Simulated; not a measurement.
**BeH2 (Ibam): Be_H (site 2), q = +2**

One charge state (+2) of a antisite in BeH2 (Ibam), run in a cell of 72 host atoms with 1 H taken out and 1 Be put in.

Main program and level: unnamed code; plane-wave PAW DFT, PBEsol; relaxation and single points of a defect supercell at fixed charge in a uniform background.

### Step 1. Starting point

The cell holds 72 atoms: 25 Be and 47 H. Cell: a = 11.555 Å, b = 8.530 Å, c = 9.625 Å, α = 78.8°, β = 46.4°, γ = 54.8°. It derives from BeH2 (space group Ibam). Nearest the centre at fractional (0.539, 0.461, 0.280): Be55 at 0.00 Å, Be23 at 1.44 Å, Be14 at 1.44 Å, H70 at 2.33 Å, H66 at 2.33 Å, H43 at 2.34 Å, H41 at 2.34 Å, H35 at 2.38 Å. The cell carries charge +2.

The host's dielectric constants go in as inputs: (3.63, 3.74, 3.59) for the electrons alone, (4.37, 5.16, 5.26) with the ions, from a response run on this crystal (DFPT, PBEsol) at that run's own cell.

The cell's shortest repeat is 8.0 Å.

The run is spin-polarised, with the moment locked to 1 μB.

### Step 2. Relaxation, PBEsol

Each atom starts 0.05 Å or so off its site in a random direction: a symmetric start keeps its symmetry, and would miss off-centre moves and Jahn–Teller distortions. Forces are taken at one point at (¼, ¼, ¼). The cell holds 2 electrons fewer than the neutral one, with a uniform background that keeps it neutral on the whole. The electron count is odd, so at least one spin is unpaired; this run locks the moment at 1 μB.

qp2_M1.relax/input.yaml

```yaml
crystal:
  lattice:
    - [0.0, 8.75735955, 7.53777216]
    - [3.99332615, 0.0, 7.53777216]
    - [3.99332615, 8.75735955, 0.0]
  atoms:
    - { symbol: Be, position: [0.125, 0.625, 0.375] }
    - { symbol: Be, position: [0.375, 0.875, 0.625] }
    - { symbol: Be, position: [0.625, 0.125, 0.875] }
    - { symbol: Be, position: [0.875, 0.375, 0.125] }
    - { symbol: Be, position: [0.125, 0.625, 0.875] }
    - { symbol: Be, position: [0.375, 0.875, 0.125] }
    - { symbol: Be, position: [0.625, 0.125, 0.375] }
    - { symbol: Be, position: [0.875, 0.375, 0.625] }
    - { symbol: Be, position: [0.02468412, 0.47531588, 0.64340939] }
    - { symbol: Be, position: [0.27468412, 0.72531588, 0.89340939] }
    - { symbol: Be, position: [0.52468412, 0.97531588, 0.14340939] }
    - { symbol: Be, position: [0.77468412, 0.22531588, 0.39340939] }
    - { symbol: Be, position: [0.14340939, 0.35659061, 0.02468412] }
    - { symbol: Be, position: [0.39340939, 0.60659061, 0.27468412] }
    - { symbol: Be, position: [0.64340939, 0.85659061, 0.52468412] }
    - { symbol: Be, position: [0.89340939, 0.10659061, 0.77468412] }
    - { symbol: Be, position: [0.10659061, 0.89340939, 0.22531588] }
    - { symbol: Be, position: [0.35659061, 0.14340939, 0.47531588] }
    - { symbol: Be, position: [0.60659061, 0.39340939, 0.72531588] }
    - { symbol: Be, position: [0.85659061, 0.64340939, 0.97531588] }
    - { symbol: Be, position: [0.22531588, 0.77468412, 0.60659061] }
    - { symbol: Be, position: [0.47531588, 0.02468412, 0.85659061] }
    - { symbol: Be, position: [0.72531588, 0.27468412, 0.10659061] }
    - { symbol: Be, position: [0.97531588, 0.52468412, 0.35659061] }
    - { symbol: H, position: [0.16190418, 0.99209117, 0.24854513] }
    - { symbol: H, position: [0.41190418, 0.24209117, 0.49854513] }
    - { symbol: H, position: [0.66190418, 0.49209117, 0.74854513] }
    - { symbol: H, position: [0.91190418, 0.74209117, 0.99854513] }
    - { symbol: H, position: [0.00790883, 0.83809582, 0.40254049] }
    - { symbol: H, position: [0.25790883, 0.08809582, 0.65254049] }
    - { symbol: H, position: [0.50790883, 0.33809582, 0.90254049] }
    - { symbol: H, position: [0.75790883, 0.58809582, 0.15254049] }
    - { symbol: H, position: [0.24854513, 0.59745951, 0.66190418] }
    - { symbol: H, position: [0.49854513, 0.84745951, 0.91190418] }
    - { symbol: H, position: [0.74854513, 0.09745951, 0.16190418] }
    - { symbol: H, position: [0.99854513, 0.34745951, 0.41190418] }
    - { symbol: H, position: [0.09745951, 0.74854513, 0.99209117] }
    - { symbol: H, position: [0.34745951, 0.99854513, 0.24209117] }
    - { symbol: H, position: [0.59745951, 0.24854513, 0.49209117] }
    - { symbol: H, position: [0.84745951, 0.49854513, 0.74209117] }
    - { symbol: H, position: [0.21958051, 0.78041949, 0.46069034] }
    - { symbol: H, position: [0.46958051, 0.03041949, 0.71069034] }
    - { symbol: H, position: [0.71958051, 0.28041949, 0.96069034] }
    - { symbol: H, position: [0.96958051, 0.53041949, 0.21069034] }
    - { symbol: H, position: [0.21069034, 0.28930966, 0.46958051] }
    - { symbol: H, position: [0.46069034, 0.53930966, 0.71958051] }
    - { symbol: H, position: [0.71069034, 0.78930966, 0.96958051] }
    - { symbol: H, position: [0.96069034, 0.03930966, 0.21958051] }
    - { symbol: H, position: [0.03041949, 0.46958051, 0.78930966] }
    - { symbol: H, position: [0.28041949, 0.71958051, 0.03930966] }
    - { symbol: H, position: [0.53041949, 0.96958051, 0.28930966] }
    - { symbol: H, position: [0.78041949, 0.21958051, 0.53930966] }
    - { symbol: H, position: [0.03930966, 0.96069034, 0.78041949] }
    - { symbol: H, position: [0.28930966, 0.21069034, 0.03041949] }
    - { symbol: H, position: [0.53930966, 0.46069034, 0.28041949] }
    - { symbol: H, position: [0.78930966, 0.71069034, 0.53041949] }
    - { symbol: H, position: [0.15254049, 0.50145487, 0.25790883] }
    - { symbol: H, position: [0.40254049, 0.75145487, 0.50790883] }
    - { symbol: H, position: [0.65254049, 0.00145487, 0.75790883] }
    - { symbol: H, position: [0.90254049, 0.25145487, 0.00790883] }
    - { symbol: H, position: [0.00145487, 0.65254049, 0.58809582] }
    - { symbol: H, position: [0.25145487, 0.90254049, 0.83809582] }
    - { symbol: H, position: [0.50145487, 0.15254049, 0.08809582] }
    - { symbol: H, position: [0.75145487, 0.40254049, 0.33809582] }
    - { symbol: H, position: [0.24209117, 0.41190418, 0.84745951] }
    - { symbol: H, position: [0.49209117, 0.66190418, 0.09745951] }
    - { symbol: H, position: [0.74209117, 0.91190418, 0.34745951] }
    - { symbol: H, position: [0.99209117, 0.16190418, 0.59745951] }
    - { symbol: H, position: [0.08809582, 0.25790883, 0.00145487] }
    - { symbol: H, position: [0.33809582, 0.50790883, 0.25145487] }
    - { symbol: H, position: [0.58809582, 0.75790883, 0.50145487] }
    - { symbol: H, position: [0.83809582, 0.00790883, 0.75145487] }
  supercell: [1, 1, 1]
  defects: [{ substitution: { at: 54, symbol: Be } }]
total_charge: 2
basis:
  ecutwfc: 420
  xc_grid: 2
hamiltonian:
  xc: pbesol
kpoints:
  mp_grid: { grid: [1, 1, 1], shift: [0.25, 0.25, 0.25] }
magnetization:
  spin_polarized: true
  initial_magnetization: 1
  spin_locking: { lock_magnetization: hard }
scf:
  occupations: { method: fixed }
  max_iter: 80
output:
  forces: true
  charged_corrections: { epsilon: [3.63, 3.74, 3.59], static_epsilon: [4.37, 5.16, 5.26] }
relax:
  f_tol: 0.02
  max_steps: 80
  random_displacement: { amplitude: 0.05, seed: 2916 }
checkpoint:
  write: "../qp2_M1.relax.run"
  compress: false
  write_wavefunctions: true
  write_every: 100000
```

On the command line:

```console
dft run input.yaml --threads 4 --pin off --max-ram 7536MiB --backend cpu --events-out ev --progress --plain --runs-dir out
```

Numbers of over 12 decimals in the logs are rounded to 6 here.

What it wrote:

```text
[... repeated set-up lines and file paths are left out, and long positions are rounded to six places ...]
Engine: dft, aarch64-unknown-linux-gnu
Pseudopotentials: kind: paw
Pseudopotential: Be, paw, valence charge 2, recommended cutoff 420 eV (normal), Be.paw
Pseudopotential: H, paw, valence charge 1, recommended cutoff 420 eV (normal), H.paw
Functional definition: PBEsol
  exchange = pbesol_x
  correlation = pbesol_c
Crystal: 72 atoms, lattice volume = 527.207 Å³
Basis set: ecut = 420 eV, 10305 PW (Γ), exchange–correlation on 160×120×144 points (8 copies of the dense FFT grid, shifted against one another)
Bands: 120, of which v1, the nominal top of the filled ones, is band 48 counted from 1 (47 counted from 0)
Symmetry: 1 space group operations
k-points: 1
Non-local potential: Be, projectors of the file, l = 0: 2, l = 1: 2, l = 2: 1
Non-local potential: H, projectors of the file, l = 0: 2, l = 1: 1
PAW form: soft (Blöchl's): semilocal exchange-correlation on the pseudo side does not see the compensation charge
PAW frozen core: Be, regenerated for the run's functional, and the local potential with it (the file was generated under x = pbe(κ = 0.804, μ = 0.219515), c = pbe(β = 0.066725))
PAW one-centre angular grid: Be, 110 points (default); XC on 64 Gauss nodes
PAW one-centre angular grid: H, 110 points (default); XC on 64 Gauss nodes
Initial density: superposition of atomic densities (chi_scale 0.1, normalization cell, long waves kept (reshape's long-wave potential 0.06 eV rms))
Starting moments: Σ|m| = 1 μB on 72 of 72 sites
Initial wavefunctions: pseudopotential atomic-orbital guess
Functional: x = pbesol(κ = 0.804, μ = 0.123457), c = pbesol(β = 0.046)
SCF iter   1: F=—  HF=-3000.455768 eV  |F-HF|=—  |Δ(HF+E_count)|=         —  Δρ=4.35e-2 (↑4.35e-2 ↓4.30e-2)  dr2=3.55e1  dr2_m=4.80e-2  M=1.000 μB ∫|m|=1.008 μB  β_m=0.30  ethr=3.10e-3  ⟨swp⟩=6.0  Hψ=904  notcnv=0  defer=138
preconditioner: auto → Resta (q_TF=auto, 2.050 Å⁻¹)  ε∞=2.6  [insulator: Δε(μ)=0.269 eV  Ē_g=12.362 eV  n_scr=78 (ndim 8)  ℏωp=15.8 eV  f_vac=0.000  ε∞_Penn≈2.6]
spin=Collinear: Resta preconditioning applied to the charge; magnetization (m = ρ↑ − ρ↓) channel mixes plain (no charge-response kernel on spin).
SCF iter   2: F=—  HF=-2994.152430 eV  |F-HF|=—  |Δ(HF+E_count)|=    6.30e0  Δρ=3.01e-2 (↑3.01e-2 ↓2.94e-2)  dr2=1.75e1  dr2_m=1.11e-2  M=1.000 μB ∫|m|=1.012 μB  β_m=0.64  ethr=3.10e-3  ⟨swp⟩=3.0  Hψ=354  notcnv=0  defer=140
SCF iter   3: F=—  HF=-2988.497168 eV  |F-HF|=—  |Δ(HF+E_count)|=    5.66e0  Δρ=9.09e-3 (↑3.25e-3 ↓9.09e-3)  dr2=2.61e0  dr2_m=5.95e-2  M=1.000 μB ∫|m|=1.058 μB  β_m=0.51  ethr=3.10e-3  ⟨swp⟩=3.0  Hψ=210  notcnv=0  defer=140
SCF iter   4: F=—  HF=-2988.107808 eV  |F-HF|=—  |Δ(HF+E_count)|=   3.89e-1  Δρ=2.11e-3 (↑1.99e-3 ↓2.11e-3)  dr2=7.34e-2  dr2_m=4.29e-4  M=1.000 μB ∫|m|=1.053 μB  β_m=0.76  ethr=2.74e-3  ⟨swp⟩=2.0  Hψ=260  notcnv=0  defer=140
SCF iter   5: F=—  HF=-2988.143564 eV  |F-HF|=—  |Δ(HF+E_count)|=   3.58e-2  Δρ=6.78e-4 (↑5.04e-4 ↓6.78e-4)  dr2=1.30e-2  dr2_m=1.50e-4  M=1.000 μB ∫|m|=1.062 μB  β_m=0.72  ethr=7.72e-5  ⟨swp⟩=2.5  Hψ=195  notcnv=0  defer=141
SCF iter   6: F=—  HF=-2988.144457 eV  |F-HF|=—  |Δ(HF+E_count)|=   8.93e-4  Δρ=2.06e-4 (↑1.81e-4 ↓2.06e-4)  dr2=8.92e-4  dr2_m=1.35e-5  M=1.000 μB ∫|m|=1.064 μB  β_m=0.81  ethr=1.36e-5  ⟨swp⟩=3.5  Hψ=200  notcnv=0  defer=141
SCF iter   7: F=—  HF=-2988.145543 eV  |F-HF|=—  |Δ(HF+E_count)|=   1.09e-3  Δρ=1.27e-4 (↑4.22e-5 ↓1.27e-4)  dr2=3.24e-4  dr2_m=1.57e-5  M=1.000 μB ∫|m|=1.064 μB  β_m=0.75  ethr=9.39e-7  ⟨swp⟩=2.0  Hψ=315  notcnv=0  defer=141
SCF iter   8: F=—  HF=-2988.145563 eV  |F-HF|=—  |Δ(HF+E_count)|=   1.97e-5  Δρ=2.41e-5 (↑1.72e-5 ↓2.41e-5)  dr2=1.03e-5  dr2_m=4.56e-7  M=1.000 μB ∫|m|=1.065 μB  β_m=0.75  ethr=3.41e-7  ⟨swp⟩=2.5  Hψ=195  notcnv=0  defer=141
SCF iter   9: F=—  HF=-2988.145572 eV  |F-HF|=—  |Δ(HF+E_count)|=   9.54e-6  Δρ=7.06e-6 (↑7.06e-6 ↓6.78e-6)  dr2=8.02e-7  dr2_m=7.88e-8  M=1.000 μB ∫|m|=1.065 μB  β_m=0.80  ethr=1.05e-8  ⟨swp⟩=3.0  Hψ=438  notcnv=0
SCF iter  10: F=—  HF=-2988.145573 eV  |F-HF|=—  |Δ(HF+E_count)|=   1.03e-6  Δρ=2.72e-6 (↑1.78e-6 ↓2.72e-6)  dr2=1.10e-7  dr2_m=1.18e-8  M=1.000 μB ∫|m|=1.065 μB  β_m=0.80  ethr=8.44e-10  ⟨swp⟩=2.0  Hψ=343  notcnv=0
SCF iter  11: F=-2988.145573 eV  HF=-2988.145573 eV  |F-HF|=3.56e-9  |Δ(HF+E_count)|=   6.19e-8  Δρ=1.01e-6 (↑1.01e-6 ↓8.28e-7)  dr2=8.06e-9  dr2_m=3.06e-9  M=1.000 μB ∫|m|=1.065 μB  ethr=1.15e-10  ⟨swp⟩=2.0  Hψ=343  notcnv=0
SCF 1 converged in 11 iterations: F = -2988.145573 eV  dr2 = 8.06e-9
  greatest PAW one-centre occupation: 0.602 electrons in one spin orbital (limit 2), on the Be atom at site 54 (counted from 0), in its partial waves of l = 0
relax step   1: F+E_penalty+E_count = -2988.14557345 eV  Δ(F+E_penalty+E_count) = +0.000e0 eV  max|allowed force component| = 1.331e1 eV/Å  Δτ_max = 0.0000 Å  (11 SCF iters, dr2 threshold 1.00e-5 eV, accepted)
[... the SCF cycles and remarks between the steps are left out from here to the last step ...]
relax step   2: F+E_penalty+E_count = -2992.54073558 eV  Δ(F+E_penalty+E_count) = -4.395e0 eV  max|allowed force component| = 7.513e0 eV/Å  Δτ_max = 0.1949 Å  (7 SCF iters, dr2 threshold 1.00e-4 eV, accepted)
relax step   3: F+E_penalty+E_count = -2994.74042640 eV  Δ(F+E_penalty+E_count) = -2.200e0 eV  max|allowed force component| = 4.339e0 eV/Å  Δτ_max = 0.1947 Å  (7 SCF iters, dr2 threshold 1.00e-4 eV, accepted)
relax step   4: F+E_penalty+E_count = -2995.91772261 eV  Δ(F+E_penalty+E_count) = -1.177e0 eV  max|allowed force component| = 2.736e0 eV/Å  Δτ_max = 0.1948 Å  (6 SCF iters, dr2 threshold 1.00e-4 eV, accepted)
relax step   5: F+E_penalty+E_count = -2996.63632470 eV  Δ(F+E_penalty+E_count) = -7.186e-1 eV  max|allowed force component| = 1.933e0 eV/Å  Δτ_max = 0.1949 Å  (6 SCF iters, dr2 threshold 1.00e-4 eV, accepted)
relax step   6: F+E_penalty+E_count = -2997.12954462 eV  Δ(F+E_penalty+E_count) = -4.932e-1 eV  max|allowed force component| = 1.449e0 eV/Å  Δτ_max = 0.1966 Å  (6 SCF iters, dr2 threshold 1.00e-4 eV, accepted)
relax step   7: F+E_penalty+E_count = -2997.48279006 eV  Δ(F+E_penalty+E_count) = -3.532e-1 eV  max|allowed force component| = 1.010e0 eV/Å  Δτ_max = 0.2000 Å  (6 SCF iters, dr2 threshold 1.00e-4 eV, accepted)
relax step   8: F+E_penalty+E_count = -2997.72362576 eV  Δ(F+E_penalty+E_count) = -2.408e-1 eV  max|allowed force component| = 4.461e-1 eV/Å  Δτ_max = 0.2000 Å  (6 SCF iters, dr2 threshold 1.00e-4 eV, accepted)
relax step   9: F+E_penalty+E_count = -2997.80001225 eV  Δ(F+E_penalty+E_count) = -7.639e-2 eV  max|allowed force component| = 1.807e-1 eV/Å  Δτ_max = 0.2000 Å  (6 SCF iters, dr2 threshold 3.88e-5 eV, accepted)
relax step  10: F+E_penalty+E_count = -2997.74741728 eV  Δ(F+E_penalty+E_count) = +5.259e-2 eV  max|allowed force component| = 3.308e-1 eV/Å  Δτ_max = 0.2000 Å  (6 SCF iters, dr2 threshold 5.35e-6 eV, rejected (line search))
relax step  11: F+E_penalty+E_count = -2997.82835186 eV  Δ(F+E_penalty+E_count) = -2.834e-2 eV  max|allowed force component| = 9.151e-2 eV/Å  Δτ_max = 0.0974 Å  (8 SCF iters, accepted)
relax step  12: F+E_penalty+E_count = -2997.84418974 eV  Δ(F+E_penalty+E_count) = -1.584e-2 eV  max|allowed force component| = 7.726e-2 eV/Å  Δτ_max = 0.1000 Å  (7 SCF iters, dr2 threshold 1.37e-6 eV, accepted)
relax step  13: F+E_penalty+E_count = -2997.86447112 eV  Δ(F+E_penalty+E_count) = -2.028e-2 eV  max|allowed force component| = 5.287e-2 eV/Å  Δτ_max = 0.1499 Å  (7 SCF iters, dr2 threshold 1.53e-6 eV, accepted)
relax step  14: F+E_penalty+E_count = -2997.86407556 eV  Δ(F+E_penalty+E_count) = +3.956e-4 eV  max|allowed force component| = 1.819e-1 eV/Å  Δτ_max = 0.1672 Å  (7 SCF iters, dr2 threshold 1.31e-6 eV, rejected (line search))
relax step  15: F+E_penalty+E_count = -2997.87246477 eV  Δ(F+E_penalty+E_count) = -7.994e-3 eV  max|allowed force component| = 3.773e-2 eV/Å  Δτ_max = 0.0836 Å  (6 SCF iters, accepted)
relax step  16: F+E_penalty+E_count = -2997.87341892 eV  Δ(F+E_penalty+E_count) = -9.542e-4 eV  max|allowed force component| = 1.211e-2 eV/Å  Δτ_max = 0.0206 Å  (6 SCF iters, dr2 threshold 6.67e-7 eV, accepted)
iter 1 solved again at ethr=1.13e-12 eV; its pass at ethr=3.10e-3 eV (dr2=1.07e-9 eV) is discarded
SCF iter   1: F=—  HF=-2997.873419 eV  |F-HF|=—  |Δ(HF+E_count)|=         —  Δρ=2.18e-7 (↑2.18e-7 ↓2.09e-7)  dr2=1.07e-9  dr2_m=4.24e-11  M=1.000 μB ∫|m|=1.065 μB  β_m=0.30  ethr=1.13e-12  ⟨swp⟩=1.0  Hψ=584  notcnv=0  defer=135
SCF iter   2: F=-2997.873419 eV  HF=-2997.873419 eV  |F-HF|=5.18e-10  |Δ(HF+E_count)|=  3.87e-10  Δρ=1.62e-7 (↑1.62e-7 ↓1.55e-7)  dr2=5.77e-10  dr2_m=2.31e-11  M=1.000 μB ∫|m|=1.065 μB  ethr=1.13e-12  ⟨swp⟩=1.0  Hψ=248  notcnv=0
SCF 17 converged in 2 iterations: F = -2997.873419 eV  dr2 = 5.77e-10
relax step  17: F+E_penalty+E_count = -2997.87341892 eV  Δ(F+E_penalty+E_count) = -1.137e-10 eV  max|allowed force component| = 1.211e-2 eV/Å  Δτ_max = 0.0000 Å  (2 SCF iters, accepted)
NSCF: frozen V_eff on 1 k-points
the band table was solved once a step of the walk had ended and its energy, with any forces and stress, was formed, with the checks that follow a solve (1626 applications of the Hamiltonian). They found nothing against the state; [...]
SCF converged after 2 iterations
Magnetization: 1.0000 μB (48.0000 up, 47.0000 down)
Absolute magnetization: 1.0653 μB (∫|ρ↑−ρ↓|, with the PAW one-centre terms)
Spin contamination: 0.0027 ħ² per cell (⟨S²⟩ above its minimum at these occupations)
Per-site moments (μB) at R_I (Å): [(0.00206005, 0.589597), (0.00183021, 0.585518), (-3.685324001535229e-6, 0.588751), [... 69 left out ...]
Free energy (F): -2997.873419 eV
Harris-Foulkes:  -2997.873419 eV  (|F-HF|=5.18e-10)
Internal energy: -2997.873419 eV  (E = F + TS)
E sigma→0 (E₀):  -2997.873419 eV
Fermi energy:    1.014317 (↑ 1.014317, ↓ -0.919036) eV
--- Per-component energies (eV) ---
  E_band       = -318.740844
  E_kinetic    = 1111.459482
  E_local      = -980.058333  (includes V_loc(G=0)·N_el)
  E_nonlocal   = 184.266795
  E_hartree    = 223.966462
  E_xc         = -873.271419
  E_vxc        = -1018.751780  (∫ρ·V_xc dr)
  E_paw        = -1453.633515  (= ΣΔE_a)
  E_vpaw       = -63.530254  (= ΣTr[D̂ρ^β])
  E_aug_tail   = -0.059678  (compensation charges beyond the density's cutoff)
  E_ewald      = -1210.781497
  E_core_change = 0.238283  (= ΣΔE_core)
  E_smearing   = -0.000000  (= −TS)
  E_closure    = -0.000000  (closes the sum)
  E_deformation_potential = 18.583704  (in the stress; not in F)
  Σ components = -2997.873419   (vs F -2997.873419, Δ=0.00e0)
--- Forces (eV/Å), atoms counted from 1 ---
  atom   1  Be    -0.00133608    -0.00676208    -0.01210818
  atom   2  Be     0.00510615    -0.00508467     0.00958384
  [... 11 atoms left out ...]
  atom  14  Be    -0.00551870     0.00965501    -0.00127213
  [... 8 atoms left out ...]
  atom  23  Be     0.00333759    -0.00759212     0.00055731
  [... 11 atoms left out ...]
  atom  35  H     -0.00397650    -0.00313141    -0.00023083
  [... 5 atoms left out ...]
  atom  41  H     -0.00131144    -0.00469326    -0.00339353
  [... 1 atom left out ...]
  atom  43  H     -0.00508413    -0.00448797    -0.00023278
  [... 11 atoms left out ...]
  atom  55  Be    -0.00041412    -0.00425955    -0.00081252
  [... 2 atoms left out ...]
  atom  58  H     -0.00089901     0.00092557    -0.00373127
  [... 1 atom left out ...]
  atom  60  H      0.00020615    -0.00117409    -0.00148945
  [... 5 atoms left out ...]
  atom  66  H     -0.00027143    -0.00357492     0.00030838
  [... 3 atoms left out ...]
  atom  70  H     -0.00000164    -0.00513311    -0.00086141
  [... 2 atoms left out ...]
  max |Σ_I F_I| component: 3.72e-6 eV/Å
--- Charged-cell corrections in eV (Makov–Payne, q = +2.000 e, ε = [4.370, 5.160, 5.260]) ---
  F (periodic)     = -2997.873419  (uncorrected; the corrections below are reported, never added to it)
  E_corr1          = +2.077756  (monopole, q²α_M/2ε̄L, of the cell on which ε is isotropic)
  F Makov-Payne    = -2995.795663  (F + E_corr1; no measured alignment; for a localised charge, not one spread in a band: unchecked)
  no potential alignment in this run, which stands beside a crystal: run the host's input off dft write-host-input, and read the two finished runs by dft place-levels (neither reads a slab, a wire or a sheet, whose cell leaves a vacuum)
--- Band table (eV) ---
  k-point 0 ↑: bands = ["-8.4181", "-7.1686", "-6.9384", "-6.4529", [... 112 left out ...] "12.3642", "12.4307", "12.5116", "12.6847"]
  k-point 0 ↓: bands = ["-8.3569", "-7.1292", "-6.9038", "-6.4235", [... 112 left out ...] "12.3895", "12.4794", "12.5684", "12.7443"]
--- Relaxed structure (17 steps of the walk, 15 accepted, 0 SCFs on fresh bases) ---
  F+E_penalty+E_count = -2997.87341892 eV   max|allowed force component| = 1.211e-2 eV/Å
  atoms:
    - { symbol: Be, position: [0.126212, 0.619549, 0.372092] }
    - { symbol: Be, position: [0.381048, 0.881204, 0.622766] }
    [... 11 atoms left out ...]
    - { symbol: Be, position: [0.381409, 0.615884, 0.275808] }
    [... 8 atoms left out ...]
    - { symbol: Be, position: [0.728154, 0.270347, 0.098154] }
    [... 11 atoms left out ...]
    - { symbol: H, position: [0.748704, 0.098900, 0.161880] }
    [... 5 atoms left out ...]
    - { symbol: H, position: [0.207377, 0.784154, 0.464397] }
    [... 1 atom left out ...]
    - { symbol: H, position: [0.709328, 0.283813, 0.964048] }
    [... 11 atoms left out ...]
    - { symbol: Be, position: [0.497970, 0.502887, 0.514968] }
    [... 2 atoms left out ...]
    - { symbol: H, position: [0.414074, 0.728462, 0.503820] }
    [... 1 atom left out ...]
    - { symbol: H, position: [0.898019, 0.256548, 0.004962] }
    [... 5 atoms left out ...]
    - { symbol: H, position: [0.505740, 0.655134, 0.101123] }
    [... 3 atoms left out ...]
    - { symbol: H, position: [0.342710, 0.498206, 0.251522] }
    [... 2 atoms left out ...]
```

It took 91 s on 4 threads of Arm Neoverse V1, shared host; peak memory 1.1 GiB.

(Continued in part 2 of 2.)

[Logs are printed without paths, hosts, clocks, repeated set-up lines and the standing remarks that a program may print on its own settings, such as how far it seeks lower states.]

[Hosts, paths, dates, database ids (printed as entryN), source tags and the programs' standing remarks are cut or masked in the printed files.]

[A defect's name tells the site on which it was built; relaxed atoms can leave that site.]

[For some hosts the program warned that the k-mesh of the response run may be too coarse for force constants and the static dielectric constant; such warnings are not shown here.]
